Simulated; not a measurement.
# BAs: second-harmonic generation and kin

How strongly does BAs double the frequency of light?

Main program and level: unnamed code; DFT, PBE, plane-wave PAW, default files, scalar-relativistic, independent-particle optical response without local fields.

### Step 1. Starting point

Symmetry: F-43m, No. 216, cubic system. Conventional cell: a = 4.777 Å, b = 4.777 Å, c = 4.777 Å, α = 90.00°, β = 90.00°, γ = 90.00°. Nearest to As lie 4 B at 2.07 Å. B has 4 As at 2.07 Å nearest. Farther neighbours are not listed.

### Step 2. Ground state and bands

The self-consistent density comes first; it also tells whether there is a gap, which decides the occupations and the need for a Drude term.

This step: DFT, PBE, plane-wave PAW, default files, scalar-relativistic, ground state.

Contents of input.yaml:

```yaml
crystal:
  lattice:
    - [0.0, 2.3885, 2.3885]
    - [2.3885, 0.0, 2.3885]
    - [2.3885, 2.3885, 0.0]
  atoms:
    - { symbol: As, position: [0.75, 0.75, 0.75] }
    - { symbol: B, position: [0.0, 0.0, 0.0] }
kpoints:
  mp_grid: { grid: [8, 8, 8] }
  band_path:
    path:
      - [[0.0, 0.0, 0.0], [0.5, 0.0, 0.5], [0.5, 0.25, 0.75], [0.375, 0.375, 0.75], [0.0, 0.0, 0.0], [0.5, 0.5, 0.5], [0.625, 0.25, 0.625], [0.5, 0.25, 0.75], [0.5, 0.5, 0.5], [0.375, 0.375, 0.75]]
      - [[0.625, 0.25, 0.625], [0.5, 0.0, 0.5]]
    npoints: 6
scf:
  occupations: { method: fermi_dirac, width: 0.05 }
  n_extra_bands: 6
hamiltonian:
  xc: pbe
  pseudopotentials: { kind: paw }
output:
  forces: true
  stress: true
  populations: true
  write_bands: true
  write_density: true
  write_potential: true
  elf: true
  volumetric_format: npy
```

Launch:

```bash
dft run input.yaml --threads 4 --pin off --max-ram 8192MiB --backend cpu --events-out ev --progress --plain --runs-dir out
```

Numbers of over 12 decimals in the logs are rounded to 6 here.

Output:

```text
[...]
Crystal: 2 atoms, lattice volume = 27.252 Å³
Basis set: ecut = 420 eV, 531 PW (Γ), exchange–correlation on 48×48×48 points (8 copies of the dense FFT grid, shifted against one another)
Bands: 15, of which v1, the nominal top of the filled ones, is band 9 counted from 1 (8 counted from 0)
[...]
Space group: F-43m (ITA 216), of the structure as read, at distance tolerance 3.0e-5 Å
k-points: 29 of 512 (time reversal used)
[...]
preconditioner: auto → none  [insulator: Δε(μ)=1.198 eV  Ē_g=14.631 eV  σ=0.050 eV  W_gap=1.00  n_scr=8 (ndim 8)  ℏωp=20.1 eV  f_vac=0.001  D(μ)=0.00/eV (n_scr^D=0)  ε∞_Penn≈2.9]
[...]
SCF 1 converged in 6 iterations: F = -5012.098095 eV  dr2 = 3.02e-8
[...]
SCF converged after 6 iterations
Free energy (F): -5012.098095 eV
[...]
Fermi energy:    11.707808 eV
[...]
```

Elapsed: 0.49 s, on 4 threads of Intel Xeon 6975P-C (Granite Rapids), shared host; peak memory 0.32 GiB.

Numbers from this step:

```
free energy                  : -5012.0981 eV
Fermi energy                 : 11.71 eV
gap by band count            : 1.197 eV
electrons                    : 18
symmetry operations          : 24
pressure                     : 2.770 GPa
volume                       : 27.25 Å³
gap on the path              : 1.191 eV
least direct gap on the path : 3.281 eV
```

There is a gap, 1.19 eV on the path. The cell is left with a pressure of 2.8 GPa, as it stands unrelaxed at this level.

### Step 3. Spectrum

With the density converged, the vertical transitions are summed over the zone.

This step: DFT, PBE, plane-wave PAW, default files, scalar-relativistic, independent-particle optical response without local fields.

input.yaml, the sections that differ from step 2:

```yaml
kpoints:
  mp_grid: { grid: [8, 8, 8] }
scf:
  occupations: { method: fixed }
output:
  optics:
    e_range: [0, 22]
    de: 0.05
    sigma: 0.1
    nscf_kmesh: { grid: [12, 12, 12] }
    bands: { spectra_wanted_up_to: 22 }
# crystal, hamiltonian: as in step 2
```

Output:

```text
[...]
Crystal: 2 atoms, lattice volume = 27.252 Å³
Basis set: ecut = 420 eV, 531 PW (Γ)
Bands: 13, of which v1, the nominal top of the filled ones, is band 9 counted from 1 (8 counted from 0)
Symmetry: 24 space group operations
[...]
k-points: 29 of 512 (time reversal used)
[...]
SCF iter   1: F=—  HF=-5012.098032 eV  |F-HF|=—  |Δ(HF+E_count)|=         —  Δρ=8.04e-4  dr2=1.04e-4  ethr=1.77e-3  ⟨swp⟩=4.3  Hψ=1883  notcnv=0  defer=37
[...]
SCF iter   8: F=-5012.098094 eV  HF=-5012.098094 eV  |F-HF|=7.28e-12  |Δ(HF+E_count)|=  4.73e-11  Δρ=1.08e-7  dr2=4.25e-12  ethr=1.00e-12  ⟨swp⟩=4.1  Hψ=1405  notcnv=0
SCF 1 converged in 8 iterations: F = -5012.098094 eV  dr2 = 4.25e-12
[...]
NSCF: frozen V_eff on 72 k-points
[...]
output.optics: what the bands over the 27 summed would add to eps1, eps2 and the energy-loss function is held between a lower and an upper bound (6 Lanczos steps). eps1, eps2 and their loss function (loss_summed_bands) are given on every row as the summed bands alone make them. Along an axis, on a row where the two bounds hold the loss function to about 1 % of the greater of itself and 0.5 % of |1/eps|, its cell (loss_completed) is given, with the completed eps1 and eps2 that it is formed of (a cell that is left empty reads nan in the table and null in the record). The two bounds hold it so along every axis on all 441 rows up to 22.000 eV. [rest of the remark cut]
SCF converged after 8 iterations
Free energy (F): -5012.098094 eV
[...]
Internal energy: -5012.098094 eV  (E = F + TS)
E sigma→0 (E₀):  -5012.098094 eV
Fermi energy:    11.126702 eV
[...]
--- Band table (eV; the first three rows and the last of 29) ---
  k-point 0: bands = [... 5 lower, -4.2770, 11.1267, 11.1267, 11.1267, 14.4073, 14.4073, 14.4073, 15.8003]
  k-point 1: bands = [... 5 lower, -4.0209, 9.1629, 10.6890, 10.6890, 14.5218, 14.9846, 14.9846, 17.0810]
  k-point 2: bands = [... 5 lower, -3.2753, 6.1921, 9.9790, 9.9790, 14.1913, 15.7861, 15.7861, 19.0311]
  k-point 28: bands = [... 5 lower, 0.0641, 3.0745, 5.6456, 5.9402, 16.3925, 17.0683, 17.9428, 18.1741]
```

Run time: 3.9 s. Hardware: 4 threads; peak memory 0.63 GiB.

This step gave:

```
electronic dielectric constant ε∞, mean over x, y and z (by symmetry where fewer were run)                                                          : 10.10
absorption onset, first axis (α over 10⁴ cm⁻¹, or the direct gap if that lies higher)                                                               : 3.281 eV
main peak of Im epsilon, first axis                                                                                                                 : 5.589 eV
photocurrent from vertical transitions in a film 500 nm thick on a perfect mirror (two passes), AM1.5G, no front reflection, all carriers collected : 0.8648 mA/cm²
least direct gap on the mesh                                                                                                                        : 3.281 eV
bands summed                                                                                                                                        : 27
spectra valid up to                                                                                                                                 : 32.49 eV
program's estimate of the k-sum error in Im epsilon                                                                                                 : 0.19 %
electrons in the f-sum                                                                                                                              : 8.701
```

The Im ε, any direction has structure finer than the step of the table below, so its rows give means over 1 eV, whole bins alone (the curve runs from 0 to 22 eV). Peaks (eV: height): 5.6: 48.4.

Im ε, any direction against photon energy; means over each step:

```tsv
photon energy (eV)	Im ε, any direction
2	0
3	0.638
4	8.85
5	19.8
6	24.7
7	11.8
8	6.09
9	3.49
10	2.22
11	1.76
12	1.36
13	1.15
14	0.886
15	0.731
16	0.546
17	0.488
18	0.414
19	0.384
20	0.285
21	0.198
```

### Step 4. Second-order susceptibility

Perturbation theory gives the static χ(2) as a third derivative of the energy, with local fields and without empty bands; it vanishes with a centre of inversion.

This step: DFT, PBE, plane-wave PAW, default files, scalar-relativistic, static second-order response by perturbation theory.

input.yaml, the sections that differ from step 3:

```yaml
dielectric:
  raman: true
# crystal, kpoints, scf, hamiltonian: as in step 3
# output: removed
```

Output:

```text
[...]
Crystal: 2 atoms, lattice volume = 27.252 Å³
Basis set: ecut = 420 eV, 531 PW (Γ), exchange–correlation on 48×48×48 points (8 copies of the dense FFT grid, shifted against one another)
Bands: 13, of which v1, the nominal top of the filled ones, is band 9 counted from 1 (8 counted from 0)
[...]
k-points: 95 of 512 (irreducible under 4 space group operations, time reversal used)
[...]
SCF 1 converged in 7 iterations: F = -5012.098095 eV  dr2 = 8.04e-11
[...]
DFPT response loops at Γ: preconditioner auto → none (the input reference at scf.mixing.eps_inf says where Resta's filter doesn't serve); β = 0.50; Broyden in place of MSR1
[...]
Bands: 10, of which v1, the nominal top of the filled ones, is band 9 counted from 1 (8 counted from 0)
k-points: 110
[...]
SCF 1 converged in 5 iterations: F = -5012.099700 eV  dr2 = 7.04e-11
[...]
SCF converged after 7 iterations
Free energy (F): -5012.098095 eV
[...]
Fermi energy:    11.126702 eV
[...]
ε∞ (high-frequency dielectric tensor):
[...]
solved inside a basis spanned on kpoints, on 10×10×10 k-points transformed towards the longest dipole: ε∞ is read to err by 3.2e-2, Z* by 1.5e-2 e (field_mesh: kpoints solves on kpoints); Z* is corrected for what the basis lacks
[...]
```

Run time: 26 s. Hardware: 4 threads; peak memory 0.84 GiB; 96 s of CPU time.

Read-outs, printed or worked out from the files:

- largest chi(2) component at low energy: 34.53 pm/V

Static second-order susceptibility; symmetry ties some of these components together. Chi2, by row:

```tsv
component	χ(2) (pm/V)	d (pm/V)
xyz	34.53	17.27
```

### Step 5. Outcome

```json
{"gap on the path": "1.19 eV", "least direct gap on the path": "3.28 eV", "electronic dielectric constant ε∞, mean over x, y and z (by symmetry where fewer were run) (independent particles)": "10.1", "absorption onset, first axis (α over 10⁴ cm⁻¹, or the direct gap if that lies higher)": "3.28 eV", "main peak of Im epsilon, first axis": "5.59 eV", "photocurrent from vertical transitions in a film 500 nm thick on a perfect mirror (two passes), AM1.5G, no front reflection, all carriers collected": "0.865 mA/cm²", "largest chi(2) component at low energy (second-order susceptibility)": "34.5 pm/V"}
```

The largest component at low energy is 34.5 pm/V. In the base spectrum excitons and phonon-assisted transitions are missing, and so are local fields; PBE gaps are as a rule too small, which pulls the onset down and ε∞ up. In the base run ε includes the program's bounded estimate of what the bands above those summed add.

[Logs are printed without paths, hosts, clocks, repeated set-up lines and the standing remarks that a program may print on its own settings, such as how far it seeks lower states.]

[Hosts, paths, dates, database ids (printed as entryN), source tags and the programs' standing remarks are cut or masked in the printed files.]
